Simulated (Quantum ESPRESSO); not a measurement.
# AgCl under biaxial strain, [111] free, part 2 of 3

How do the gap, the valleys and the masses of AgCl change in a film strained to its substrate, grown along [111]? The cell was relaxed beforehand at this level; its volume lies 13.8 % under that of the starting entry.

Quantum ESPRESSO 7.5; DFT LDA, scalar-relativistic, plane waves, GBRV ultrasoft pseudopotentials.

So far, gap (eV): step 4 (band edges, strain +0 %) 0.363; step 6 (strain -0.005) 0.329; step 8 (strain 0.005) 0.321.

### 9. Cell, strain -1 %

The cell differs from the one that the last finished run ended in (a 3.262 → 3.276 Å, b 3.262 → 3.276 Å, c 3.262 → 3.276 Å, α 90.8 → 88.6°, β 90.8 → 88.6°, γ 90.8 → 88.6°).

The input, scf.in:

```
&control
   calculation = 'scf'
   prefix = 'x'
   outdir = './tmp'
   pseudo_dir = './pseudo'
   tprnfor = .true.
   tstress = .true.
/
&system
   ibrav = 0
   nat = 2
   ntyp = 2
   ecutwfc = 40.0
   ecutrho = 240.0
   occupations = 'smearing'
   smearing = 'gaussian'
   degauss = 0.001
/
&electrons
   conv_thr = 1.0d-10
   mixing_beta = 0.7
   electron_maxstep = 100
/
ATOMIC_SPECIES
 Ag    107.8682  Ag.upf
 Cl     35.4500  Cl.upf
CELL_PARAMETERS angstrom
     3.275953952    0.039919984    0.039919984
     0.039919984    3.275953952    0.039919984
     0.039919984    0.039919984    3.275953952
ATOMIC_POSITIONS crystal
 Ag     0.000000000   0.000000000   0.000000000
 Cl     0.500000000   0.500000000   0.500000000
K_POINTS automatic
 8 8 8 0 0 0
```

Run with:

```bash
$ OMP_NUM_THREADS=1 mpirun -n 4 pw.x -nk 4 -in scf.in > scf.out
```

Output:

```text
[banner, memory and clock lines left out]
Program PWSCF v.7.5

     Message from routine setup:
     using ibrav=0 with symmetry is DISCOURAGED, use correct ibrav instead

     G-vector sticks info

     bravais-lattice index     =            0
     lattice parameter (alat)  =       6.1916  a.u.
     unit-cell volume          =     237.1472 (a.u.)^3
     number of atoms/cell      =            2
     number of atomic types    =            2
[...]
Computing stress (Cartesian axis) and pressure

     negative rho (up, down):  1.483E-02 0.000E+00
          total   stress  (Ry/bohr**3)                   (kbar)     P=       -6.57
  -0.00004465   0.00002240   0.00002240           -6.57        3.30        3.30
   0.00002240  -0.00004465   0.00002240            3.30       -6.57        3.30
   0.00002240   0.00002240  -0.00004465            3.30        3.30       -6.57

     XML data file, charge density, pseudopotentials, collected wavefunctions
[key lines of the parts left out:]
!    total energy              =    -329.02942503 Ry
the Fermi energy is    10.9020 ev
convergence has been achieved in  10 iterations
```

The job ended after 4 s (4 MPI ranks of AMD EPYC 9R14 (Zen 4), shared host; peak memory 0.13 GiB; 15 s of CPU time).

With a free strain of +2.66 %, built into this cell, the stress on the free axis is gone.

### 10. Band edges, strain -1 %

The input, bands.in:

```
&control
  verbosity = 'high'
   calculation = 'bands'
   prefix = 'x'
   outdir = './tmp'
   pseudo_dir = './pseudo'
/
&system
  nbnd = 21
   ibrav = 0
   nat = 2
   ntyp = 2
   ecutwfc = 40.0
   ecutrho = 240.0
   occupations = 'smearing'
   smearing = 'gaussian'
   degauss = 0.001
/
&electrons
  diago_full_acc = .true.
  diago_thr_init = 1.0d-9
   conv_thr = 1.0d-10
   mixing_beta = 0.7
   electron_maxstep = 100
/
ATOMIC_SPECIES
 Ag    107.8682  Ag.upf
 Cl     35.4500  Cl.upf
CELL_PARAMETERS angstrom
     3.275953952    0.039919984    0.039919984
     0.039919984    3.275953952    0.039919984
     0.039919984    0.039919984    3.275953952
ATOMIC_POSITIONS crystal
 Ag     0.000000000   0.000000000   0.000000000
 Cl     0.500000000   0.500000000   0.500000000
K_POINTS crystal
 159
   0.000000000  0.000000000  0.000000000 1
   0.004171074  0.000050828  0.000050828 1
   0.000050828  0.004171074  0.000050828 1
   0.000050828  0.000050828  0.004171074 1
   0.002985335  0.002985335  0.000071881 1
   0.002913454 -0.002913454  0.000000000 1
   0.002985335  0.000071881  0.002985335 1
   0.002913454  0.000000000 -0.002913454 1
      [... 151 more points cut here ...]
```

Run with:

```bash
$ OMP_NUM_THREADS=1 mpirun -n 4 pw.x -nk 4 -in bands.in > bands.out
```

Output:

```text
[banner, memory and clock lines left out]
Program PWSCF v.7.5

     Atomic positions and unit cell read from directory:
     ./tmp/x.save/

     Message from routine setup:
     using ibrav=0 with symmetry is DISCOURAGED, use correct ibrav instead

     G-vector sticks info

     bravais-lattice index     =            0
     lattice parameter (alat)  =       6.1916  a.u.
     unit-cell volume          =     237.1472 (a.u.)^3
     number of atoms/cell      =            2
     number of atomic types    =            2
     number of electrons       =        26.00
[...]
24.8147  25.4055  25.4079  26.7102  26.7662

          k = 0.0000 0.0042 0.0000 (  1009 PWs)   bands (ev):

[...]
24.8147  25.4055  25.4079  26.7102  26.7662

          k = 0.0000 0.0000 0.0042 (  1009 PWs)   bands (ev):

[...]
24.8147  25.4055  25.4079  26.7102  26.7662

     [... levels at further points cut ...]
          k = 0.5123 0.4641 0.4641 (  1006 PWs)   bands (ev):

   -79.1696 -42.7656 -42.7629 -42.7628  -3.0736   5.2706   5.2872   5.3178
     8.9585   8.9592  10.3993  10.5491  10.6072  14.5841  14.8366  14.9295
    18.0424  28.5448  28.7316  29.3212  29.8015

     XML data file, pseudopotentials, collected wavefunctions
```

Wall time 4.6 s (4 MPI ranks); peak memory 0.13 GiB.

Principal masses from central differences at 0.008 and 0.03 1/Å; none where several bands meet, where no mass tensor could be fitted or where the gap at the point is too small for a parabola; 0.04 and 0.08 1/Å away from Γ, extrapolated to zero step, since the plane-wave count jumps with k. Band extrema:

```
      band  point   k1   k2   k3  valleys in the zone  degeneracy  E - E_VBM (eV)  direct gap there (eV)  m1 (m_e)  m2 (m_e)  m3 (m_e)  DOS mass of one valley (m_e)  conductivity mass (m_e)  non-parabolicity (1/eV)
conduction      Γ    0    0    0                    1           1           0.281                  2.252      0.18      0.18     0.188                         0.183                    0.183                        -
   valence      L    0    0  0.5                    3           1               0                  4.585     0.252     0.912      4.06                         0.977                    0.565                        -
   valence      T  0.5  0.5  0.5                    1           2         -0.2105                  3.902         -         -         -                             -                        -                        -
```

The gap is 0.281 eV, -82 meV against the first member of the series.

### 11. Cell, strain +1 %

The cell differs from the one that the last finished run ended in (a 3.276 → 3.260 Å, b 3.276 → 3.260 Å, c 3.276 → 3.260 Å, α 88.6 → 91.4°, β 88.6 → 91.4°, γ 88.6 → 91.4°).

scf.in, as its differences from that of step 9:

```diff
@@ -27,5 +27,5 @@
 CELL_PARAMETERS angstrom
-     3.275953952    0.039919984    0.039919984
-     0.039919984    3.275953952    0.039919984
-     0.039919984    0.039919984    3.275953952
+     3.259945120   -0.041463272   -0.041463272
+    -0.041463272    3.259945120   -0.041463272
+    -0.041463272   -0.041463272    3.259945120
 ATOMIC_POSITIONS crystal
```

Run with:

```bash
$ OMP_NUM_THREADS=1 mpirun -n 4 pw.x -nk 4 -in scf.in > scf.out
```

Output:

```text
[banner, memory and clock lines left out]
Program PWSCF v.7.5

     Message from routine setup:
     using ibrav=0 with symmetry is DISCOURAGED, use correct ibrav instead

     G-vector sticks info

     bravais-lattice index     =            0
     lattice parameter (alat)  =       6.1614  a.u.
     unit-cell volume          =     233.6764 (a.u.)^3
     number of atoms/cell      =            2
     number of atomic types    =            2
[...]
Computing stress (Cartesian axis) and pressure

     negative rho (up, down):  1.477E-02 0.000E+00
          total   stress  (Ry/bohr**3)                   (kbar)     P=        5.73
   0.00003898  -0.00001949  -0.00001949            5.73       -2.87       -2.87
  -0.00001949   0.00003898  -0.00001949           -2.87        5.73       -2.87
  -0.00001949  -0.00001949   0.00003898           -2.87       -2.87        5.73

     XML data file, charge density, pseudopotentials, collected wavefunctions
[key lines of the parts left out:]
!    total energy              =    -329.02921674 Ry
the Fermi energy is    11.2280 ev
convergence has been achieved in  10 iterations
```

The job ended after 3.9 s (4 MPI ranks; peak memory 0.13 GiB).

With a free strain of -2.80 %, built into this cell, the stress on the free axis is gone.

### 12. Band edges, strain +1 %

The input, bands.in:

```
&control
  verbosity = 'high'
   calculation = 'bands'
   prefix = 'x'
   outdir = './tmp'
   pseudo_dir = './pseudo'
/
&system
  nbnd = 21
   ibrav = 0
   nat = 2
   ntyp = 2
   ecutwfc = 40.0
   ecutrho = 240.0
   occupations = 'smearing'
   smearing = 'gaussian'
   degauss = 0.001
/
&electrons
  diago_full_acc = .true.
  diago_thr_init = 1.0d-9
   conv_thr = 1.0d-10
   mixing_beta = 0.7
   electron_maxstep = 100
/
ATOMIC_SPECIES
 Ag    107.8682  Ag.upf
 Cl     35.4500  Cl.upf
CELL_PARAMETERS angstrom
     3.259945120   -0.041463272   -0.041463272
    -0.041463272    3.259945120   -0.041463272
    -0.041463272   -0.041463272    3.259945120
ATOMIC_POSITIONS crystal
 Ag     0.000000000   0.000000000   0.000000000
 Cl     0.500000000   0.500000000   0.500000000
K_POINTS crystal
 159
   0.000000000  0.000000000  0.000000000 1
   0.004150691 -0.000052793 -0.000052793 1
  -0.000052793  0.004150691 -0.000052793 1
  -0.000052793 -0.000052793  0.004150691 1
   0.002897652  0.002897652 -0.000074660 1
   0.002972312 -0.002972312  0.000000000 1
   0.002897652 -0.000074660  0.002897652 1
   0.002972312  0.000000000 -0.002972312 1
      [... 151 more points cut here ...]
```

Run with:

```bash
$ OMP_NUM_THREADS=1 mpirun -n 4 pw.x -nk 4 -in bands.in > bands.out
```

Output:

```text
[banner, memory and clock lines left out]
Program PWSCF v.7.5

     Atomic positions and unit cell read from directory:
     ./tmp/x.save/

     Message from routine setup:
     using ibrav=0 with symmetry is DISCOURAGED, use correct ibrav instead

     G-vector sticks info

     bravais-lattice index     =            0
     lattice parameter (alat)  =       6.1614  a.u.
     unit-cell volume          =     233.6764 (a.u.)^3
     number of atoms/cell      =            2
     number of atomic types    =            2
     number of electrons       =        26.00
[...]
25.3892  25.3898  26.1146  27.0492  27.0500

          k =-0.0000 0.0042-0.0000 (  1003 PWs)   bands (ev):

[...]
25.3892  25.3898  26.1146  27.0492  27.0500

          k =-0.0000-0.0000 0.0042 (  1003 PWs)   bands (ev):

[...]
25.3892  25.3898  26.1146  27.0492  27.0500

     [... levels at further points cut ...]
          k = 0.5371 0.4892 0.4892 (  1014 PWs)   bands (ev):

   -78.9265 -42.5228 -42.5226 -42.5225  -2.8309   5.4079   5.4749   5.4944
     9.2183   9.2192  10.7046  10.7642  10.9652  14.8637  14.9224  15.3023
    18.3986  28.9817  29.0950  29.5643  30.2594

     XML data file, pseudopotentials, collected wavefunctions
```

Run time: 4.9 s. Hardware: 4 MPI ranks; peak memory 0.13 GiB; 19 s of CPU time.

Principal masses from central differences at 0.008 and 0.03 1/Å; none where several bands meet, where no mass tensor could be fitted or where the gap at the point is too small for a parabola; 0.04 and 0.08 1/Å away from Γ, extrapolated to zero step, since the plane-wave count jumps with k. Band extrema:

```
      band  point   k1   k2   k3  valleys in the zone  degeneracy  E - E_VBM (eV)  direct gap there (eV)  m1 (m_e)  m2 (m_e)  m3 (m_e)  DOS mass of one valley (m_e)  conductivity mass (m_e)  non-parabolicity (1/eV)
conduction      Γ    0    0    0                    1           1          0.2857                   2.38     0.177     0.188     0.188                         0.185                    0.184                        -
   valence      L    0    0  0.5                    3           1               0                  4.578     0.249     0.888      3.73                         0.937                    0.554                        -
   valence      T  0.5  0.5  0.5                    1           1         -0.1536                  3.867     0.274     0.941     0.941                         0.624                     0.52                        -
```

The gap is 0.286 eV, -77 meV against the first member of the series.

### 13. Cell, strain -1.5 %

The cell differs from the one that the last finished run ended in (a 3.260 → 3.285 Å, b 3.260 → 3.285 Å, c 3.260 → 3.285 Å, α 91.4 → 87.8°, β 91.4 → 87.8°, γ 91.4 → 87.8°).

scf.in, as its differences from that of step 11:

```diff
@@ -27,5 +27,5 @@
 CELL_PARAMETERS angstrom
-     3.259945120   -0.041463272   -0.041463272
-    -0.041463272    3.259945120   -0.041463272
-    -0.041463272   -0.041463272    3.259945120
+     3.283504244    0.063813882    0.063813882
+     0.063813882    3.283504244    0.063813882
+     0.063813882    0.063813882    3.283504244
 ATOMIC_POSITIONS crystal
```

Run with:

```bash
$ OMP_NUM_THREADS=1 mpirun -n 4 pw.x -nk 4 -in scf.in > scf.out
```

Output:

```text
[banner, memory and clock lines left out]
Program PWSCF v.7.5

     Message from routine setup:
     using ibrav=0 with symmetry is DISCOURAGED, use correct ibrav instead

     G-vector sticks info

     bravais-lattice index     =            0
     lattice parameter (alat)  =       6.2073  a.u.
     unit-cell volume          =     238.6291 (a.u.)^3
     number of atoms/cell      =            2
     number of atomic types    =            2
[...]
Computing stress (Cartesian axis) and pressure

     negative rho (up, down):  1.483E-02 0.000E+00
          total   stress  (Ry/bohr**3)                   (kbar)     P=      -10.60
  -0.00007203   0.00003604   0.00003604          -10.60        5.30        5.30
   0.00003604  -0.00007203   0.00003604            5.30      -10.60        5.30
   0.00003604   0.00003604  -0.00007203            5.30        5.30      -10.60

     XML data file, charge density, pseudopotentials, collected wavefunctions
[key lines of the parts left out:]
!    total energy              =    -329.02971833 Ry
the Fermi energy is    10.8603 ev
convergence has been achieved in  10 iterations
```

Run time: 4 s. Hardware: 4 MPI ranks; peak memory 0.13 GiB; 15 s of CPU time.

With a free strain of +4.36 %, built into this cell, the stress on the free axis is gone.

### 14. Band edges, strain -1.5 %

The input, bands.in:

```
&control
  verbosity = 'high'
   calculation = 'bands'
   prefix = 'x'
   outdir = './tmp'
   pseudo_dir = './pseudo'
/
&system
  nbnd = 21
   ibrav = 0
   nat = 2
   ntyp = 2
   ecutwfc = 40.0
   ecutrho = 240.0
   occupations = 'smearing'
   smearing = 'gaussian'
   degauss = 0.001
/
&electrons
  diago_full_acc = .true.
  diago_thr_init = 1.0d-9
   conv_thr = 1.0d-10
   mixing_beta = 0.7
   electron_maxstep = 100
/
ATOMIC_SPECIES
 Ag    107.8682  Ag.upf
 Cl     35.4500  Cl.upf
CELL_PARAMETERS angstrom
     3.283504244    0.063813882    0.063813882
     0.063813882    3.283504244    0.063813882
     0.063813882    0.063813882    3.283504244
ATOMIC_POSITIONS crystal
 Ag     0.000000000   0.000000000   0.000000000
 Cl     0.500000000   0.500000000   0.500000000
K_POINTS crystal
 159
   0.000000000  0.000000000  0.000000000 1
   0.004180687  0.000081250  0.000081250 1
   0.000081250  0.004180687  0.000081250 1
   0.000081250  0.000081250  0.004180687 1
   0.003013645  0.003013645  0.000114905 1
   0.002898740 -0.002898740  0.000000000 1
   0.003013645  0.000114905  0.003013645 1
   0.002898740  0.000000000 -0.002898740 1
      [... 151 more points cut here ...]
```

Run with:

```bash
$ OMP_NUM_THREADS=1 mpirun -n 4 pw.x -nk 4 -in bands.in > bands.out
```

Output:

```text
[banner, memory and clock lines left out]
Program PWSCF v.7.5

     Atomic positions and unit cell read from directory:
     ./tmp/x.save/

     Message from routine setup:
     using ibrav=0 with symmetry is DISCOURAGED, use correct ibrav instead

     G-vector sticks info

     bravais-lattice index     =            0
     lattice parameter (alat)  =       6.2073  a.u.
     unit-cell volume          =     238.6291 (a.u.)^3
     number of atoms/cell      =            2
     number of atomic types    =            2
     number of electrons       =        26.00
[...]
24.4308  25.3201  25.3232  26.5151  26.6095

          k =-0.0000 0.0042-0.0000 (  1015 PWs)   bands (ev):

[...]
24.4308  25.3201  25.3232  26.5151  26.6095

          k =-0.0000-0.0000 0.0042 (  1015 PWs)   bands (ev):

[...]
24.4308  25.3201  25.3232  26.5151  26.6095

     [... levels at further points cut ...]
          k = 0.5056 0.4573 0.4573 (  1011 PWs)   bands (ev):

   -79.2728 -42.8697 -42.8647 -42.8647  -3.1860   5.1883   5.2052   5.2510
     8.8446   8.8456  10.2030  10.4659  10.5257  14.3784  14.8010  14.9050
    17.9260  28.2434  28.5733  29.1782  29.5511

     XML data file, pseudopotentials, collected wavefunctions
```

Elapsed: 4.7 s, on 4 MPI ranks; peak memory 0.13 GiB.

Principal masses from central differences at 0.008 and 0.03 1/Å; none where several bands meet, where no mass tensor could be fitted or where the gap at the point is too small for a parabola; 0.04 and 0.08 1/Å away from Γ, extrapolated to zero step, since the plane-wave count jumps with k. Band extrema:

```
      band  point   k1   k2   k3  valleys in the zone  degeneracy  E - E_VBM (eV)  direct gap there (eV)  m1 (m_e)  m2 (m_e)  m3 (m_e)  DOS mass of one valley (m_e)  conductivity mass (m_e)  non-parabolicity (1/eV)
conduction      Γ    0    0    0                    1           1          0.2415                  2.174      0.18      0.18     0.191                         0.184                    0.184                        -
   valence      L    0    0  0.5                    3           1               0                  4.524     0.251     0.866      3.99                         0.954                    0.557                        -
   valence      T  0.5  0.5  0.5                    1           2         -0.2167                  3.773         -         -         -                             -                        -                        -
```

The gap is 0.241 eV, -121 meV against the first member of the series.

### 15. Cell, strain +1.5 %

The cell differs from the one that the last finished run ended in (a 3.285 → 3.261 Å, b 3.285 → 3.261 Å, c 3.285 → 3.261 Å, α 87.8 → 92.0°, β 87.8 → 92.0°, γ 87.8 → 92.0°).

scf.in, as its differences from that of step 13:

```diff
@@ -27,5 +27,5 @@
 CELL_PARAMETERS angstrom
-     3.283504244    0.063813882    0.063813882
-     0.063813882    3.283504244    0.063813882
-     0.063813882    0.063813882    3.283504244
+     3.259460520   -0.058291478   -0.058291478
+    -0.058291478    3.259460520   -0.058291478
+    -0.058291478   -0.058291478    3.259460520
 ATOMIC_POSITIONS crystal
```

Run with:

```bash
$ OMP_NUM_THREADS=1 mpirun -n 4 pw.x -nk 4 -in scf.in > scf.out
```

Output:

```text
[banner, memory and clock lines left out]
Program PWSCF v.7.5

     Message from routine setup:
     using ibrav=0 with symmetry is DISCOURAGED, use correct ibrav instead

     G-vector sticks info

     bravais-lattice index     =            0
     lattice parameter (alat)  =       6.1615  a.u.
     unit-cell volume          =     233.4597 (a.u.)^3
     number of atoms/cell      =            2
     number of atomic types    =            2
[...]
Computing stress (Cartesian axis) and pressure

     negative rho (up, down):  1.475E-02 0.000E+00
          total   stress  (Ry/bohr**3)                   (kbar)     P=        7.34
   0.00004989  -0.00002542  -0.00002542            7.34       -3.74       -3.74
  -0.00002542   0.00004989  -0.00002542           -3.74        7.34       -3.74
  -0.00002542  -0.00002542   0.00004989           -3.74       -3.74        7.34

     XML data file, charge density, pseudopotentials, collected wavefunctions
[key lines of the parts left out:]
!    total energy              =    -329.02936117 Ry
the Fermi energy is    11.3629 ev
convergence has been achieved in  10 iterations
```

The job ended after 4.1 s (4 MPI ranks; peak memory 0.13 GiB).

With a free strain of -3.85 %, built into this cell, the stress on the free axis is gone.

[end of part 2 of 3]

[Launcher and loader lines and one remark on files are left out of these logs.]

[Logs are printed without paths, hosts, clocks, repeated set-up lines and the standing remarks that a program may print on its own settings, such as how far it seeks lower states.]

[Hosts, paths, dates, database ids (printed as entryN), source tags and the programs' standing remarks are cut or masked in the printed files.]
